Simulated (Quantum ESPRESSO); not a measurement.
# GdP: the choice of form of the Hubbard term, part 2 of 2

Aim: see how far moments and order energies of GdP move with the form of the Hubbard term, and what each rung costs.

Quantum ESPRESSO 7.5; PBE with U = 7.5 eV on Gd f (atomic projectors); plane waves with SSSP 1.3 efficiency PBE potentials, no spin-orbit coupling (settings of the first rung).

So far, largest spin moment in the atom's sphere (μB): step 2 (rung 1, start ferro +) 7.02; step 3 (rung 1, start antiferro q=(0,0,1/2) +-) 7.04; step 4 (rung 2, start ferro +) 7.02; step 5 (rung 2, start antiferro q=(0,0,1/2) +-) 7.04; step 6 (rung 3, start ferro +) 7.01.

### 7. Rung 3, start antiferro q=(0,0,1/2) +-

Level of this step: PBE with U = 7.5 eV on Gd f (ortho-atomic projectors); plane waves with SSSP 1.3 efficiency PBE potentials, no spin-orbit coupling (Quantum ESPRESSO).

Input file pw.in:

```
&CONTROL
  calculation = 'scf'
  prefix = 'pwscf'
  outdir = './tmp'
  pseudo_dir = './pseudo'
  disk_io = 'nowf'
/
&SYSTEM
  ibrav = 0
  celldm(1) = 8
  nat = 4
  ntyp = 3
  ecutwfc = 50
  ecutrho = 400
  nbnd = 32
  occupations = 'smearing'
  smearing = 'fd'
  degauss = 0.00734986
  nspin = 2
  starting_magnetization(1) = 0.3889
  starting_magnetization(2) = -0.3889
  starting_magnetization(3) = 0
/
&ELECTRONS
  conv_thr = 4d-06
  electron_maxstep = 150
  mixing_beta = 0.3
  mixing_ndim = 4
/
ATOMIC_SPECIES
Gd1   157.2500 Gd.paw.z_18.atompaw.wentzcovitch.v1.2.upf
Gd2   157.2500 Gd.paw.z_18.atompaw.wentzcovitch.v1.2.upf
P      30.9738 P.pbe-n-rrkjus_psl.1.0.0.UPF
CELL_PARAMETERS alat
   0.0000000000000    0.6779244883776    0.6779244883776
   0.6779244883776    0.0000000000000    0.6779244883776
   1.3558489767552    1.3558489767552    0.0000000000000
ATOMIC_POSITIONS crystal
Gd1     0.0000000000    0.0000000000    0.0000000000
Gd2     0.0000000000    0.0000000000    0.5000000000
P       0.5000000000    0.5000000000    0.2500000000
P       0.5000000000    0.5000000000    0.7500000000
K_POINTS automatic
8 8 4 0 0 0
HUBBARD {ortho-atomic}
U Gd1-4f 7.5000
U Gd2-4f 7.5000
```

On the command line:

```console
$ OMP_NUM_THREADS=1 mpirun -n 2 pw.x -nk 2 -in pw.in > pw.out
```

The log of the run:

```text
     [... lines left out ...]
Program PWSCF v.7.5 starts
     [... lines left out ...]
     number of atoms/cell      =            4
     [... lines left out ...]
     number of electrons       =        46.00
     number of Kohn-Sham states=           32
     kinetic-energy cutoff     =      50.0000  Ry
     charge density cutoff     =     400.0000  Ry
     scf convergence threshold =      4.0E-06
     [... lines left out ...]
     12 Sym. Ops., with inversion, found
     [... lines left out ...]
     number of k points=    35  Fermi-Dirac smearing, width (Ry)=  0.0073
     [... lines left out ...]
     iteration #  8     ecut=    50.00 Ry     beta= 0.30
     [... lines left out ...]
     Magnetic moment per site  (integrated on atomic sphere of radius R)
     atom   1 (R=0.280)  charge= 15.2670  magn=  7.0349
     atom   2 (R=0.280)  charge= 15.2667  magn= -7.0349
     atom   3 (R=0.280)  charge=  4.1465  magn=  0.0001
     atom   4 (R=0.280)  charge=  4.1465  magn=  0.0001
     [... lines left out ...]
     Tr[ns(  1)] (up, down, total) =   6.95557  0.02532  6.98089
     [... lines left out ...]
     Tr[ns(  2)] (up, down, total) =   0.02531  6.95558  6.98089
     [... lines left out ...]
     the Fermi energy is    10.9997 ev
!    total energy              =   -1396.50439462 Ry
     estimated scf accuracy    <       0.00000311 Ry
     smearing contrib. (-TS)   =      -0.00107515 Ry
     [... lines left out ...]
     total magnetization       =     0.00 Bohr mag/cell
     absolute magnetization    =    14.47 Bohr mag/cell
     convergence has been achieved in   8 iterations
```

The job ended after 68 s (2 MPI ranks of AMD EPYC 9B45 (Zen 5), shared host; peak memory 1.2 GiB; 2.3 min of CPU time).

Numbers from this step:

| Property | Result |
| --- | --- |
| magnetization | 0 μB |
| final state | antiferromagnetic |
| largest moment | 7.035 μB |

### 8. Rung 4, start ferro +

Input file pw.in:

```
&CONTROL
  calculation = 'scf'
  prefix = 'pwscf'
  outdir = './tmp'
  pseudo_dir = './pseudo'
  disk_io = 'nowf'
/
&SYSTEM
  ibrav = 0
  celldm(1) = 8
  nat = 2
  ntyp = 2
  ecutwfc = 50
  ecutrho = 400
  nbnd = 22
  occupations = 'smearing'
  smearing = 'fd'
  degauss = 0.00734986
  nspin = 2
  starting_magnetization(1) = 0.3889
  starting_magnetization(2) = 0
/
&ELECTRONS
  conv_thr = 2d-06
  electron_maxstep = 150
  mixing_beta = 0.3
  mixing_ndim = 4
/
ATOMIC_SPECIES
Gd    157.2500 Gd.paw.z_18.atompaw.wentzcovitch.v1.2.upf
P      30.9738 P.pbe-n-rrkjus_psl.1.0.0.UPF
CELL_PARAMETERS alat
   0.0000000000000    0.6779244883776    0.6779244883776
   0.6779244883776    0.0000000000000    0.6779244883776
   0.6779244883776    0.6779244883776    0.0000000000000
ATOMIC_POSITIONS crystal
Gd      0.0000000000    0.0000000000    0.0000000000
P       0.5000000000    0.5000000000    0.5000000000
K_POINTS automatic
8 8 8 0 0 0
HUBBARD {atomic}
U Gd-4f 8.2000
J0 Gd-4f 0.7000
```

The log of the run:

```text
     [... lines left out ...]
Program PWSCF v.7.5 starts
     [... lines left out ...]
     number of atoms/cell      =            2
     [... lines left out ...]
     number of electrons       =        23.00
     number of Kohn-Sham states=           22
     kinetic-energy cutoff     =      50.0000  Ry
     charge density cutoff     =     400.0000  Ry
     scf convergence threshold =      2.0E-06
     [... lines left out ...]
     48 Sym. Ops., with inversion, found
     [... lines left out ...]
     number of k points=    29  Fermi-Dirac smearing, width (Ry)=  0.0073
     [... lines left out ...]
     iteration #  7     ecut=    50.00 Ry     beta= 0.30
     [... lines left out ...]
     Magnetic moment per site  (integrated on atomic sphere of radius R)
     atom   1 (R=0.280)  charge= 15.2695  magn=  7.0195
     atom   2 (R=0.280)  charge=  4.1486  magn= -0.1070
     [... lines left out ...]
     Tr[ns(  1)] (up, down, total) =   7.00994  0.02046  7.03040
     [... lines left out ...]
     the Fermi energy is    11.0047 ev
!    total energy              =    -698.26778572 Ry
     estimated scf accuracy    <       0.00000129 Ry
     smearing contrib. (-TS)   =      -0.00059332 Ry
     [... lines left out ...]
     total magnetization       =     7.01 Bohr mag/cell
     absolute magnetization    =     7.24 Bohr mag/cell
     convergence has been achieved in   7 iterations
```

Wall time 17 s (2 MPI ranks); peak memory 0.59 GiB.

Read from the output:

* magnetization: 7.006 μB
* final state: ferromagnetic
* largest moment: 7.019 μB

### 9. Rung 4, start antiferro q=(0,0,1/2) +-

Input file pw.in:

```
&CONTROL
  calculation = 'scf'
  prefix = 'pwscf'
  outdir = './tmp'
  pseudo_dir = './pseudo'
  disk_io = 'nowf'
/
&SYSTEM
  ibrav = 0
  celldm(1) = 8
  nat = 4
  ntyp = 3
  ecutwfc = 50
  ecutrho = 400
  nbnd = 32
  occupations = 'smearing'
  smearing = 'fd'
  degauss = 0.00734986
  nspin = 2
  starting_magnetization(1) = 0.3889
  starting_magnetization(2) = -0.3889
  starting_magnetization(3) = 0
/
&ELECTRONS
  conv_thr = 4d-06
  electron_maxstep = 150
  mixing_beta = 0.3
  mixing_ndim = 4
/
ATOMIC_SPECIES
Gd1   157.2500 Gd.paw.z_18.atompaw.wentzcovitch.v1.2.upf
Gd2   157.2500 Gd.paw.z_18.atompaw.wentzcovitch.v1.2.upf
P      30.9738 P.pbe-n-rrkjus_psl.1.0.0.UPF
CELL_PARAMETERS alat
   0.0000000000000    0.6779244883776    0.6779244883776
   0.6779244883776    0.0000000000000    0.6779244883776
   1.3558489767552    1.3558489767552    0.0000000000000
ATOMIC_POSITIONS crystal
Gd1     0.0000000000    0.0000000000    0.0000000000
Gd2     0.0000000000    0.0000000000    0.5000000000
P       0.5000000000    0.5000000000    0.2500000000
P       0.5000000000    0.5000000000    0.7500000000
K_POINTS automatic
8 8 4 0 0 0
HUBBARD {atomic}
U Gd1-4f 8.2000
J0 Gd1-4f 0.7000
U Gd2-4f 8.2000
J0 Gd2-4f 0.7000
```

The log of the run:

```text
     [... lines left out ...]
Program PWSCF v.7.5 starts
     [... lines left out ...]
     number of atoms/cell      =            4
     [... lines left out ...]
     number of electrons       =        46.00
     number of Kohn-Sham states=           32
     kinetic-energy cutoff     =      50.0000  Ry
     charge density cutoff     =     400.0000  Ry
     scf convergence threshold =      4.0E-06
     [... lines left out ...]
     12 Sym. Ops., with inversion, found
     [... lines left out ...]
     number of k points=    35  Fermi-Dirac smearing, width (Ry)=  0.0073
     [... lines left out ...]
     iteration #  9     ecut=    50.00 Ry     beta= 0.30
     [... lines left out ...]
     Magnetic moment per site  (integrated on atomic sphere of radius R)
     atom   1 (R=0.280)  charge= 15.2693  magn=  7.0406
     atom   2 (R=0.280)  charge= 15.2692  magn= -7.0406
     atom   3 (R=0.280)  charge=  4.1492  magn=  0.0000
     atom   4 (R=0.280)  charge=  4.1492  magn=  0.0000
     [... lines left out ...]
     Tr[ns(  1)] (up, down, total) =   7.01003  0.01924  7.02927
     [... lines left out ...]
     Tr[ns(  2)] (up, down, total) =   0.01924  7.01003  7.02926
     [... lines left out ...]
     the Fermi energy is    10.9989 ev
!    total energy              =   -1396.53657944 Ry
     estimated scf accuracy    <       0.00000202 Ry
     smearing contrib. (-TS)   =      -0.00106439 Ry
     [... lines left out ...]
     total magnetization       =     0.00 Bohr mag/cell
     absolute magnetization    =    14.45 Bohr mag/cell
     convergence has been achieved in   9 iterations
```

Wall time 74 s (2 MPI ranks); peak memory 1.2 GiB.

Read from the output:

| Item | Value |
| --- | --- |
| magnetization | 0 μB |
| final state | antiferromagnetic |
| largest moment | 7.041 μB |

### 10. Rung 5, start ferro +

Input file pw.in:

```
&CONTROL
  calculation = 'scf'
  prefix = 'pwscf'
  outdir = './tmp'
  pseudo_dir = './pseudo'
  disk_io = 'nowf'
/
&SYSTEM
  ibrav = 0
  celldm(1) = 8
  nat = 2
  ntyp = 2
  ecutwfc = 50
  ecutrho = 400
  nbnd = 22
  occupations = 'smearing'
  smearing = 'fd'
  degauss = 0.00734986
  nspin = 2
  starting_magnetization(1) = 0.3889
  starting_magnetization(2) = 0
/
&ELECTRONS
  conv_thr = 2d-06
  electron_maxstep = 150
  mixing_beta = 0.3
  mixing_ndim = 4
/
ATOMIC_SPECIES
Gd    157.2500 Gd.paw.z_18.atompaw.wentzcovitch.v1.2.upf
P      30.9738 P.pbe-n-rrkjus_psl.1.0.0.UPF
CELL_PARAMETERS alat
   0.0000000000000    0.6779244883776    0.6779244883776
   0.6779244883776    0.0000000000000    0.6779244883776
   0.6779244883776    0.6779244883776    0.0000000000000
ATOMIC_POSITIONS crystal
Gd      0.0000000000    0.0000000000    0.0000000000
P       0.5000000000    0.5000000000    0.5000000000
K_POINTS automatic
8 8 8 0 0 0
HUBBARD {atomic}
U Gd-4f 8.2000
J Gd-4f 0.7000
```

The log of the run:

```text
     [... lines left out ...]
Program PWSCF v.7.5 starts
     [... lines left out ...]
     number of atoms/cell      =            2
     [... lines left out ...]
     number of electrons       =        23.00
     number of Kohn-Sham states=           22
     kinetic-energy cutoff     =      50.0000  Ry
     charge density cutoff     =     400.0000  Ry
     scf convergence threshold =      2.0E-06
     [... lines left out ...]
     48 Sym. Ops., with inversion, found
     [... lines left out ...]
     number of k points=    29  Fermi-Dirac smearing, width (Ry)=  0.0073
     [... lines left out ...]
     iteration #  7     ecut=    50.00 Ry     beta= 0.30
     [... lines left out ...]
     Magnetic moment per site  (integrated on atomic sphere of radius R)
     atom   1 (R=0.280)  charge= 15.2703  magn=  7.0167
     atom   2 (R=0.280)  charge=  4.1488  magn= -0.1060
     [... lines left out ...]
     Tr[ns(  1)] (up, down, total) =   7.00994  0.02529  7.03523
     [... lines left out ...]
     the Fermi energy is    10.9980 ev
!    total energy              =    -698.26895792 Ry
     estimated scf accuracy    <       0.00000101 Ry
     smearing contrib. (-TS)   =      -0.00058389 Ry
     [... lines left out ...]
     total magnetization       =     7.00 Bohr mag/cell
     absolute magnetization    =     7.23 Bohr mag/cell
     convergence has been achieved in   7 iterations
```

Elapsed: 17 s, on 2 MPI ranks; peak memory 0.59 GiB.

Read from the output:

| Quantity | Value |
| --- | --- |
| magnetization | 7.004 μB |
| final state | ferromagnetic |
| largest moment | 7.017 μB |

### 11. Rung 5, start antiferro q=(0,0,1/2) +-

Input file pw.in:

```
&CONTROL
  calculation = 'scf'
  prefix = 'pwscf'
  outdir = './tmp'
  pseudo_dir = './pseudo'
  disk_io = 'nowf'
/
&SYSTEM
  ibrav = 0
  celldm(1) = 8
  nat = 4
  ntyp = 3
  ecutwfc = 50
  ecutrho = 400
  nbnd = 32
  occupations = 'smearing'
  smearing = 'fd'
  degauss = 0.00734986
  nspin = 2
  starting_magnetization(1) = 0.3889
  starting_magnetization(2) = -0.3889
  starting_magnetization(3) = 0
/
&ELECTRONS
  conv_thr = 4d-06
  electron_maxstep = 150
  mixing_beta = 0.3
  mixing_ndim = 4
/
ATOMIC_SPECIES
Gd1   157.2500 Gd.paw.z_18.atompaw.wentzcovitch.v1.2.upf
Gd2   157.2500 Gd.paw.z_18.atompaw.wentzcovitch.v1.2.upf
P      30.9738 P.pbe-n-rrkjus_psl.1.0.0.UPF
CELL_PARAMETERS alat
   0.0000000000000    0.6779244883776    0.6779244883776
   0.6779244883776    0.0000000000000    0.6779244883776
   1.3558489767552    1.3558489767552    0.0000000000000
ATOMIC_POSITIONS crystal
Gd1     0.0000000000    0.0000000000    0.0000000000
Gd2     0.0000000000    0.0000000000    0.5000000000
P       0.5000000000    0.5000000000    0.2500000000
P       0.5000000000    0.5000000000    0.7500000000
K_POINTS automatic
8 8 4 0 0 0
HUBBARD {atomic}
U Gd1-4f 8.2000
J Gd1-4f 0.7000
U Gd2-4f 8.2000
J Gd2-4f 0.7000
```

The log of the run:

```text
     [... lines left out ...]
Program PWSCF v.7.5 starts
     [... lines left out ...]
     number of atoms/cell      =            4
     [... lines left out ...]
     number of electrons       =        46.00
     number of Kohn-Sham states=           32
     kinetic-energy cutoff     =      50.0000  Ry
     charge density cutoff     =     400.0000  Ry
     scf convergence threshold =      4.0E-06
     [... lines left out ...]
     12 Sym. Ops., with inversion, found
     [... lines left out ...]
     number of k points=    35  Fermi-Dirac smearing, width (Ry)=  0.0073
     [... lines left out ...]
     iteration #  8     ecut=    50.00 Ry     beta= 0.30
     [... lines left out ...]
     Magnetic moment per site  (integrated on atomic sphere of radius R)
     atom   1 (R=0.280)  charge= 15.2707  magn=  7.0396
     atom   2 (R=0.280)  charge= 15.2704  magn= -7.0395
     atom   3 (R=0.280)  charge=  4.1487  magn= -0.0001
     atom   4 (R=0.280)  charge=  4.1487  magn= -0.0001
     [... lines left out ...]
     Tr[ns(  1)] (up, down, total) =   7.01003  0.02374  7.03377
     [... lines left out ...]
     Tr[ns(  2)] (up, down, total) =   0.02373  7.01003  7.03376
     [... lines left out ...]
     the Fermi energy is    10.9898 ev
!    total energy              =   -1396.53877506 Ry
     estimated scf accuracy    <       0.00000306 Ry
     smearing contrib. (-TS)   =      -0.00106743 Ry
     [... lines left out ...]
     total magnetization       =    -0.00 Bohr mag/cell
     absolute magnetization    =    14.45 Bohr mag/cell
     convergence has been achieved in   8 iterations
```

The job ended after 67 s (2 MPI ranks; peak memory 0.72 GiB; 2.2 min of CPU time).

This step gave:

```yaml
magnetization: 0 μB
final_state: antiferromagnetic
largest_moment: 7.040 μB
```

### 12. Side by side

Ladder, by row:

| rung | U | state from the first start | state from the second start | second less first (meV a seeded atom) | moment, first (μB) | moment, second (μB) | CPU time (s) |
| --- | --- | --- | --- | --- | --- | --- | --- |
| 1 | Gd f U 7.5 Dudarev atomic | ferromagnetic | antiferromagnetic | -5.846 | 7.017 | 7.04 | 170.8 |
| 2 | Gd f U 7.5 Dudarev norm-atomic | ferromagnetic | antiferromagnetic | -5.835 | 7.017 | 7.039 | 168.4 |
| 3 | Gd f U 7.5 Dudarev ortho-atomic | ferromagnetic | antiferromagnetic | -6.837 | 7.011 | 7.035 | 169.3 |
| 4 | Gd f U 8.2 J 0.7 with J0 atomic | ferromagnetic | antiferromagnetic | -6.857 | 7.019 | 7.041 | 180.6 |
| 5 | Gd f U 8.2 J 0.7 Liechtenstein atomic | ferromagnetic | antiferromagnetic | -5.845 | 7.017 | 7.04 | 167.6 |

### 13. What came out

```yaml
range_of_the_largest_moment_first_start: 7.01 to 7.02 μB; second start 7.03 to 7.04 μB
range_of_cpu_time: 2.8 min to 3 min
range_of_the_energy_difference: -6.86 to -5.84 meV a seeded atom
```

**Reading.** At one U the projectors alone (rungs 1, 2 and 3) move the moment of the first start from 7.011 to 7.017 μB and the difference from -6.84 to -5.84 meV. The last rungs raise U by J and add J in two forms, which give 7.02 and 7.02 μB. The 4f shell is half filled, so the spin-only picture is fair. Energies are free energies at an electronic temperature of 1160 K, which lowers moments and differences where the moments are itinerant.

[Logs and program files are shortened in this print: banners, set-up blocks, solver, clock and traceback lines can be left out without a mark of their own.]

[Logs are printed without paths, hosts, clocks, repeated set-up lines and the standing remarks that a program may print on its own settings, such as how far it seeks lower states.]

[Hosts, paths, dates, database ids (printed as entryN), source tags and the programs' standing remarks are cut or masked in the printed files.]

[Where a cell is said to come from a database of computed structures, the database is the Materials Project.]
